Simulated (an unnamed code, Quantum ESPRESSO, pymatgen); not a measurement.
## How much do settings and programs move the PBE cell of SiO2 (Stishovite)?

A determination of SiO2 (Stishovite) (doi:10.1007/BF00308155, 1986; from the Crystallography Open Database) has the symmetry P4_2/mnm by its coordinates and, in the standard setting, a = 4.1811 Å, c = 2.6665 Å, at 300.15 K. Of 5 other database entries left by a screen for date, conditions and known doubts (one for each paper, copies merged, outliers from papers on other subjects dropped), 5 agree within 0.3 % on the edges; their volumes differ by -0.2 to 0.0 %. The database also has entries of this formula in P3_221, C2/c and P4_12_12, which weren't examined. The calculations give a static lattice, without the thermal and zero-point expansion that the measured cell holds, so a cell somewhat smaller than measured can be the better one. Before PBE is judged against this, how far do numerical settings and the program move its result?

Calculated with the unnamed code; plane-wave DFT, scalar-relativistic, without spin-orbit coupling; levels PBE, program as each step says.

## 1. The starting structure

Symmetry: P4_2/mnm, No. 136, tetragonal system. The conventional cell has a = 4.181 Å, b = 4.181 Å, c = 2.667 Å, α = 90.00°, β = 90.00°, γ = 90.00°. Nearest to Si lie 6 O at 1.76 to 1.81 Å. Nearest to O lie 3 Si at 1.76 to 1.81 Å. Farther neighbours and most contacts between anions are not listed.

## 2. PBE, the base run

The work starts with PBE at the base settings of this series. The cutoff is 420 eV.

input.yaml reads:

```yaml
crystal:
  lattice:
    - [4.1811, 0.0, 0.0]
    - [0.0, 4.1811, 0.0]
    - [0.0, 0.0, 2.6665]
  atoms:
    - { symbol: Si, position: [0.0, 0.0, 0.0] }
    - { symbol: Si, position: [0.5, 0.5, 0.5] }
    - { symbol: O, position: [0.3058, 0.3058, 0.0] }
    - { symbol: O, position: [0.1942, 0.8058, 0.5] }
    - { symbol: O, position: [0.6942, 0.6942, 0.0] }
    - { symbol: O, position: [0.8058, 0.1942, 0.5] }
kpoints:
  mp_grid: { grid: [7, 7, 10] }
scf:
  occupations: { method: fermi_dirac, width: 0.05 }
hamiltonian:
  xc: pbe
  pseudopotentials: { kind: paw, paw: { folder: soft_1 } }
relax:
  f_tol: 0.01
  max_steps: 60
  cell: { stress_tol: 0.02 }
output:
  forces: true
  stress: true
  write_density: true
  write_potential: true
  elf: true
  volumetric_format: npy
```

On the command line:

```bash
$ dft run input.yaml --threads 4 --pin off --max-ram 10240MiB --backend cpu --events-out ev --progress --plain --runs-dir out
```

Numbers of over 12 decimals in the logs are rounded to 6 here.

Log:

```text
Engine: dft, aarch64-unknown-linux-gnu
Pseudopotentials: kind: paw
Pseudopotential: Si, paw, valence charge 4, recommended cutoff 420 eV (normal), soft_1/Si.paw
Pseudopotential: O, paw, valence charge 6, recommended cutoff 420 eV (normal), soft_1/O.paw
Functional definition: PBE
  parameter kappa = 0.804
  parameter beta = 0.066725
  exchange = pbe_x(kappa = kappa, mu = beta*pi^2/3)
  correlation = pbe_c(beta = beta)
Crystal: 6 atoms, lattice volume = 46.615 Å³
Basis set: ecut = 420 eV, 913 PW (Γ), exchange–correlation on 60×60×36 points (8 copies of the dense FFT grid, shifted against one another)
Bands: 22, of which v1, the nominal top of the filled ones, is band 16 counted from 1 (15 counted from 0)
Symmetry: 16 space group operations
Space group: P42/mnm (ITA 136), of the structure as read, at distance tolerance 3.6e-5 Å
k-points: 60 of 490
Non-local potential: Si, projectors of the file, l = 0: 2, l = 1: 2, l = 2: 1
Non-local potential: O, projectors of the file, l = 0: 2, l = 1: 2, l = 2: 1
PAW form: soft (Blöchl's): semilocal exchange-correlation on the pseudo side does not see the compensation charge
PAW one-centre angular grid: Si, 110 points (default); XC on 64 Gauss nodes
PAW one-centre angular grid: O, 110 points (default); XC on 64 Gauss nodes
Initial density: superposition of atomic densities (chi_scale 0.1, normalization cell, long waves kept (reshape's long-wave potential 0.00 eV rms))
Initial wavefunctions: pseudopotential atomic-orbital guess
Functional: x = pbe(κ = 0.804, μ = 0.219515), c = pbe(β = 0.066725)
SCF iter   1: F=—  HF=-3549.221529 eV  |F-HF|=—  |Δ(HF+E_count)|=         —  Δρ=1.49e-1  dr2=8.32e0  ethr=3.10e-3  ⟨swp⟩=6.0  Hψ=7219  notcnv=0
preconditioner: auto → none  [insulator: Δε(μ)=6.718 eV  Ē_g=19.665 eV  σ=0.050 eV  W_gap=1.00  n_scr=10 (ndim 8)  ℏωp=30.8 eV  f_vac=0.000  D(μ)=0.00/eV (n_scr^D=0)  ε∞_Penn≈3.4]
SCF iter   2: F=—  HF=-3547.106945 eV  |F-HF|=—  |Δ(HF+E_count)|=    2.11e0  Δρ=6.56e-2  dr2=7.33e-1  ethr=3.10e-3  ⟨swp⟩=3.5  Hψ=3545  notcnv=0  defer=101
SCF iter   3: F=—  HF=-3546.962529 eV  |F-HF|=—  |Δ(HF+E_count)|=   1.44e-1  Δρ=2.37e-2  dr2=9.37e-2  ethr=2.29e-3  ⟨swp⟩=2.6  Hψ=2644  notcnv=0  defer=101
SCF iter   4: F=—  HF=-3546.993756 eV  |F-HF|=—  |Δ(HF+E_count)|=   3.12e-2  Δρ=1.78e-3  dr2=5.94e-4  ethr=2.93e-4  ⟨swp⟩=2.1  Hψ=1624  notcnv=0  defer=101
SCF iter   5: F=—  HF=-3546.994295 eV  |F-HF|=—  |Δ(HF+E_count)|=   5.39e-4  Δρ=2.41e-4  dr2=7.43e-6  ethr=1.86e-6  ⟨swp⟩=2.2  Hψ=2106  notcnv=0  defer=101
SCF iter   6: F=—  HF=-3546.994150 eV  |F-HF|=—  |Δ(HF+E_count)|=   1.45e-4  Δρ=2.50e-5  dr2=2.99e-7  ethr=2.32e-8  ⟨swp⟩=2.0  Hψ=2183  notcnv=0  defer=101
SCF iter   7: F=-3546.994150 eV  HF=-3546.994150 eV  |F-HF|=1.91e-9  |Δ(HF+E_count)|=   2.72e-8  Δρ=3.81e-6  dr2=4.21e-9  ethr=3.13e-10  ⟨swp⟩=8.4  Hψ=8056  notcnv=0
SCF 1 converged in 7 iterations: F = -3546.994150 eV  dr2 = 4.21e-9
  greatest PAW one-centre occupation: 0.859 electrons in one spin orbital (limit 2), on the O atom at site 5 (counted from 0), in its partial waves of l = 0
relax step   1: F+E_penalty+E_count = -3546.99415020 eV  Δ(F+E_penalty+E_count) = +0.000e0 eV  max|allowed force component| = 3.027e-2 eV/Å  Δτ_max = 0.0000 Å  P = +10.299 GPa  Ω = 46.615 Å³  (7 SCF iters, dr2 threshold 1.00e-7 eV, accepted)
[... from here on, the SCF cycles and remarks between the steps are left out ...]
relax step   2: F+E_penalty+E_count = -3547.02411981 eV  Δ(F+E_penalty+E_count) = -2.997e-2 eV  max|allowed force component| = 8.770e-3 eV/Å  Δτ_max = 0.0013 Å  P = +5.689 GPa  Ω = 47.267 Å³  energy of the carried Pulay correction = -2.273e-3 eV  (5 SCF iters, dr2 threshold 6.00e-7 eV, accepted)
relax step   3: F+E_penalty+E_count = -3547.03711690 eV  Δ(F+E_penalty+E_count) = -1.300e-2 eV  max|allowed force component| = 2.717e-2 eV/Å  Δτ_max = 0.0032 Å  P = +0.206 GPa  Ω = 48.129 Å³  energy of the carried Pulay correction = -5.230e-3 eV  (5 SCF iters, dr2 threshold 6.00e-7 eV, accepted)
relax step   4: F+E_penalty+E_count = -3547.03712793 eV  Δ(F+E_penalty+E_count) = -1.103e-5 eV  max|allowed force component| = 1.944e-2 eV/Å  Δτ_max = 0.0027 Å  P = +0.074 GPa  Ω = 48.198 Å³  energy of the carried Pulay correction = -5.464e-3 eV  (4 SCF iters, dr2 threshold 3.63e-7 eV, accepted)
relax step   5: F+E_penalty+E_count = -3547.03715609 eV  Δ(F+E_penalty+E_count) = -2.816e-5 eV  max|allowed force component| = 3.739e-3 eV/Å  Δτ_max = 0.0004 Å  P = +0.035 GPa  Ω = 48.208 Å³  energy of the carried Pulay correction = -5.498e-3 eV  (3 SCF iters, dr2 threshold 1.21e-7 eV, accepted)
relax step   6: F+E_penalty+E_count = -3547.03717647 eV  Δ(F+E_penalty+E_count) = -2.038e-5 eV  max|allowed force component| = 1.865e-4 eV/Å  Δτ_max = 0.0003 Å  P = +0.004 GPa  Ω = 48.205 Å³  energy of the carried Pulay correction = -5.488e-3 eV  (3 SCF iters, dr2 threshold 5.22e-8 eV, accepted)
relax step   7: F+E_penalty+E_count = -3547.04408111 eV  Δ(F+E_penalty+E_count) = -6.905e-3 eV  max|allowed force component| = 2.621e-4 eV/Å  Δτ_max = 0.0000 Å  P = +0.290 GPa  Ω = 48.205 Å³  stress off target by 3.32e-1 GPa  SCF on the basis re-selected at this cell (its energy is not comparable with the rows above)  (6 SCF iters)
relax step   8: F+E_penalty+E_count = -3547.04394386 eV  Δ(F+E_penalty+E_count) = +1.372e-4 eV  max|allowed force component| = 1.233e-4 eV/Å  Δτ_max = 0.0004 Å  P = +0.009 GPa  Ω = 48.260 Å³  energy of the carried Pulay correction = -1.958e-4 eV  (4 SCF iters, dr2 threshold 2.76e-7 eV, accepted)
relax step   9: F+E_penalty+E_count = -3547.04411037 eV  Δ(F+E_penalty+E_count) = -1.665e-4 eV  max|allowed force component| = 8.504e-5 eV/Å  Δτ_max = 0.0000 Å  P = +0.013 GPa  Ω = 48.260 Å³  stress off target by 1.55e-2 GPa  SCF on the basis re-selected at this cell (its energy is not comparable with the rows above)  (6 SCF iters)
basis re-selected at this cell: Δ(F+E_penalty+E_count) = -1.665e-4 eV, ΔP = +0.003 GPa vs the last step (what re-selecting the basis moved, of the pressure what is left beyond the Pulay correction that the steps carried, after the strain that the cell walked since its last selection, with what the two solves' SCF thresholds leave and, on support functions, any second-order correction that the steps lacked; it is no m [...]
SCF converged after 6 iterations
Free energy (F): -3547.044110 eV
Harris-Foulkes:  -3547.044110 eV  (|F-HF|=1.82e-12)
Internal energy: -3547.044110 eV  (E = F + TS)
E sigma→0 (E₀):  -3547.044110 eV
Fermi energy:    12.495735 eV
--- Per-component energies (eV) ---
  E_band       = 51.749210
  E_kinetic    = 783.480479
  E_local      = -1229.505288  (includes V_loc(G=0)·N_el)
  E_nonlocal   = 249.022462
  E_hartree    = 449.415746
  E_xc         = -404.325008
  E_vxc        = -468.613790  (∫ρ·V_xc dr)
  E_paw        = -1677.691805  (= ΣΔE_a)
  E_vpaw       = -181.469377  (= ΣTr[D̂ρ^β])
  E_aug_tail   = 0.003232  (compensation charges beyond the density's cutoff)
  E_ewald      = -1717.443929
  E_smearing   = -0.000000  (= −TS)
  E_closure    = -0.000000  (closes the sum)
  Σ components = -3547.044110   (vs F -3547.044110, Δ=0.00e0)
--- Forces (eV/Å), atoms counted from 1 ---
  atom   1  Si    -0.00000000    -0.00000000     0.00000000
  atom   2  Si     0.00000000     0.00000000     0.00000000
  atom   3  O      0.00008504     0.00008504     0.00000000
  atom   4  O     -0.00008504     0.00008504     0.00000000
  atom   5  O     -0.00008504    -0.00008504     0.00000000
  atom   6  O      0.00008504    -0.00008504     0.00000000
  max |Σ_I F_I| component: 8.67e-19 eV/Å
--- Stress (GPa, compression-positive) ---
        0.015502       0.000000       0.000000
        0.000000       0.015502       0.000000
        0.000000       0.000000       0.006642
  P = ⅓ Tr σ = 0.0125 GPa (0.125 kbar)
--- Band table (eV; the first three rows and the last of 60) ---
  k-point 0: bands = [... 12 lower, 7.4635, 9.1080, 9.1080, 9.9596, 15.0115, 16.6023, 18.2808, 18.2808, ... 2 higher]
  k-point 1: bands = [... 12 lower, 6.9630, 9.0189, 9.0189, 9.8503, 15.5192, 17.2932, 18.8512, 18.8512, ... 2 higher]
  k-point 2: bands = [... 12 lower, 6.0162, 8.7325, 8.7325, 9.5055, 16.5276, 18.8260, 19.9521, 20.1982, ... 2 higher]
  k-point 59: bands = [... 12 lower, 8.1047, 8.1460, 8.4187, 8.5288, 16.8789, 16.9020, 20.6425, 20.7494, ... 2 higher]
--- Relaxed structure (7 steps of the walk, 7 accepted, 2 SCFs on fresh bases) ---
  F+E_penalty+E_count = -3547.04411037 eV   max|allowed force component| = 8.504e-5 eV/Å   (the final SCF, on the basis selected at the relaxed cell)
  cell:  # Å, volume = 48.2603 Å³
    - [4.235684, 0, 0.0]
    - [0, 4.235684, 0.0]
    - [0.0, 0.0, 2.689939]
  atoms:
    - { symbol: Si, position: [0, 0, 0.0] }
    - { symbol: Si, position: [0.5, 0.5, 0.5] }
    - { symbol: O, position: [0.306979, 0.306979, 0.0] }
    - { symbol: O, position: [0.193021, 0.806979, 0.5] }
    - { symbol: O, position: [0.693021, 0.693021, 0.0] }
    - { symbol: O, position: [0.806979, 0.193021, 0.5] }
```

Wall time 6.4 s (4 threads of Arm Neoverse V2, shared host); peak memory 0.36 GiB.

The steps of the relaxation:

| step | energy less that of the first step (eV) | largest force component (eV/Å) | pressure (GPa) | volume (Å³) |
| --- | --- | --- | --- | --- |
| 1 | 0.0000 | 0.0303 | 10.30 | 46.61 |
| 2 | -0.0300 | 0.0088 | 5.69 | 47.27 |
| 3 | -0.0430 | 0.0272 | 0.21 | 48.13 |
| 4 | -0.0430 | 0.0194 | 0.07 | 48.20 |
| 5 | -0.0430 | 0.0037 | 0.03 | 48.21 |
| 6 | -0.0430 | 0.0002 | 0.00 | 48.21 |
| 7* | -0.0499 | 0.0003 | 0.29 | 48.21 |
| 8 | -0.0498 | 0.0001 | 0.01 | 48.26 |
| 9* | -0.0500 | 0.0001 | 0.01 | 48.26 |

Relaxation steps marked * repeat the geometry before them on a plane-wave basis chosen anew for their cell, so energy and pressure can jump there.

Forces are held to the 16 operations that the run works with; a distortion that breaks them can't arise in this run.

| conventional cell, symmetrised | before | after | change |
| --- | --- | --- | --- |
| a (Å) | 4.181 | 4.236 | +1.3 % |
| b (Å) | 4.181 | 4.236 | +1.3 % |
| c (Å) | 2.667 | 2.690 | +0.9 % |
| volume (Å³/atom) | 7.77 | 8.04 | +3.5 % |

The relaxed structure:

```xyz
6
Lattice="4.2357 0.0000 0.0000 0.0000 4.2357 0.0000 0.0000 0.0000 2.6899" Properties=species:S:1:pos:R:3 pbc="T T T"
Si    0.0000    0.0000    0.0000
Si    2.1178    2.1178    1.3450
O     1.3003    1.3003    0.0000
O     0.8176    3.4181    1.3450
O     2.9354    2.9354    0.0000
O     3.4181    0.8176    1.3450
```

Conventional cell: a = 4.2357 Å (+1.31 %), c = 2.6899 Å (+0.88 %); volume 8.043 Å³ an atom.

PBE: volume error +3.5 %.

## 3. PBE, k-mesh 4×4×5

This run takes the base input with another k-mesh, to see whether the cell has converged in Brillouin-zone sampling.

input.yaml, as its differences from that of step 2:

```diff
@@ -13,3 +13,3 @@
 kpoints:
-  mp_grid: { grid: [7, 7, 10] }
+  mp_grid: { grid: [4, 4, 5] }
 scf:
@@ -26,5 +26 @@
   stress: true
-  write_density: true
-  write_potential: true
-  elf: true
-  volumetric_format: npy
```

Log:

```text
[...]
Crystal: 6 atoms, lattice volume = 46.615 Å³
Basis set: ecut = 420 eV, 913 PW (Γ), exchange–correlation on 60×60×36 points (8 copies of the dense FFT grid, shifted against one another)
Bands: 22, of which v1, the nominal top of the filled ones, is band 16 counted from 1 (15 counted from 0)
Symmetry: 16 space group operations
[...]
k-points: 18 of 80
[...]
cell:  # Å, volume = 48.2550 Å³
    - [4.235100, 0, 0.0]
    - [0.0, 4.235100, 0.0]
    - [0.0, 0.0, 2.690390]
  atoms:
    - { symbol: Si, position: [0, 0, 0.0] }
    - { symbol: Si, position: [0.500000, 0.500000, 0.500000] }
    - { symbol: O, position: [0.306964, 0.306964, 0.0] }
    - { symbol: O, position: [0.193036, 0.806964, 0.500000] }
    - { symbol: O, position: [0.693036, 0.693036, 0.0] }
    - { symbol: O, position: [0.806964, 0.193036, 0.500000] }
[key lines of the parts left out:]
SCF converged after 6 iterations
Free energy (F): -3547.041293 eV
Fermi energy:    12.488418 eV
P = ⅓ Tr σ = 0.0122 GPa (0.122 kbar)
```

Run time: 2.6 s. Hardware: 4 threads; peak memory 0.3 GiB.

Conventional cell: a = 4.2351 Å (+1.29 %), c = 2.6904 Å (+0.90 %); volume 8.043 Å³ an atom.

PBE, k-mesh 4×4×5: volume error +3.5 %, against +3.5 % for PBE; the edges move by 0.02 % at most.

## 4. PBE, cutoff 600 eV

This run takes the base input with another plane-wave cutoff. Stress converges more slowly with the basis than energy does, so cells feel a low cutoff first.

input.yaml, as its differences from that of step 3:

```diff
@@ -13,3 +13,3 @@
 kpoints:
-  mp_grid: { grid: [4, 4, 5] }
+  mp_grid: { grid: [7, 7, 10] }
 scf:
@@ -26 +26,3 @@
   stress: true
+basis:
+  ecutwfc: 600
```

Log:

```text
[...]
Crystal: 6 atoms, lattice volume = 46.615 Å³
Basis set: ecut = 600 eV, 1551 PW (Γ), exchange–correlation on 72×72×48 points (8 copies of the dense FFT grid, shifted against one another)
Bands: 22, of which v1, the nominal top of the filled ones, is band 16 counted from 1 (15 counted from 0)
Symmetry: 16 space group operations
[...]
k-points: 60 of 490
[...]
cell:  # Å, volume = 48.2596 Å³
    - [4.235840, 0, 0.0]
    - [0, 4.235840, 0.0]
    - [0.0, 0.0, 2.689705]
  atoms:
    - { symbol: Si, position: [0, 0, 0.0] }
    - { symbol: Si, position: [0.5, 0.5, 0.5] }
    - { symbol: O, position: [0.306994, 0.306994, 0.0] }
    - { symbol: O, position: [0.193006, 0.806994, 0.5] }
    - { symbol: O, position: [0.693006, 0.693006, 0.0] }
    - { symbol: O, position: [0.806994, 0.193006, 0.5] }
[key lines of the parts left out:]
SCF converged after 5 iterations
Free energy (F): -3547.059449 eV
Fermi energy:    12.495980 eV
P = ⅓ Tr σ = 0.0056 GPa (0.056 kbar)
```

Run time: 6.6 s. Hardware: 4 threads; peak memory 0.4 GiB; 25 s of CPU time.

Conventional cell: a = 4.2358 Å (+1.31 %), c = 2.6897 Å (+0.87 %); volume 8.043 Å³ an atom.

PBE, cutoff 600 eV: volume error +3.5 %, against +3.5 % for PBE; the edges move by 0.01 % at most.

## 5. PBE, k-mesh 9×9×13

This run takes the base input with another k-mesh, to see whether the cell has converged in Brillouin-zone sampling.

input.yaml, as its differences from that of step 4:

```diff
@@ -13,3 +13,3 @@
 kpoints:
-  mp_grid: { grid: [7, 7, 10] }
+  mp_grid: { grid: [9, 9, 13] }
 scf:
@@ -26,3 +26 @@
   stress: true
-basis:
-  ecutwfc: 600
```

Log:

```text
[...]
Crystal: 6 atoms, lattice volume = 46.615 Å³
Basis set: ecut = 420 eV, 913 PW (Γ), exchange–correlation on 60×60×36 points (8 copies of the dense FFT grid, shifted against one another)
Bands: 22, of which v1, the nominal top of the filled ones, is band 16 counted from 1 (15 counted from 0)
Symmetry: 16 space group operations
[...]
k-points: 105 of 1053
[...]
cell:  # Å, volume = 48.2602 Å³
    - [4.235685, 0.0, 0.0]
    - [0.0, 4.235685, 0.0]
    - [0.0, 0.0, 2.689932]
  atoms:
    - { symbol: Si, position: [0, 0, 0.0] }
    - { symbol: Si, position: [0.5, 0.5, 0.5] }
    - { symbol: O, position: [0.306979, 0.306979, 0.0] }
    - { symbol: O, position: [0.193021, 0.806979, 0.5] }
    - { symbol: O, position: [0.693021, 0.693021, 0.0] }
    - { symbol: O, position: [0.806979, 0.193021, 0.5] }
[key lines of the parts left out:]
SCF converged after 6 iterations
Free energy (F): -3547.044111 eV
Fermi energy:    12.510449 eV
P = ⅓ Tr σ = 0.0125 GPa (0.125 kbar)
```

It took 9.1 s on 4 threads; peak memory 0.38 GiB; 34 s of CPU time.

Conventional cell: a = 4.2357 Å (+1.31 %), c = 2.6899 Å (+0.88 %); volume 8.043 Å³ an atom.

PBE, k-mesh 9×9×13: volume error +3.5 %, against +3.5 % for PBE; the edges move by 0.00 % at most.

(Part 1 of 2 ends here.)

[Logs are printed without paths, hosts, clocks, repeated set-up lines and the standing remarks that a program may print on its own settings, such as how far it seeks lower states.]

[Hosts, paths, dates, database ids (printed as entryN), source tags and the programs' standing remarks are cut or masked in the printed files.]

[Quantum ESPRESSO's closing line is left out.]

[This study's Quantum ESPRESSO runs used version 7.5.]
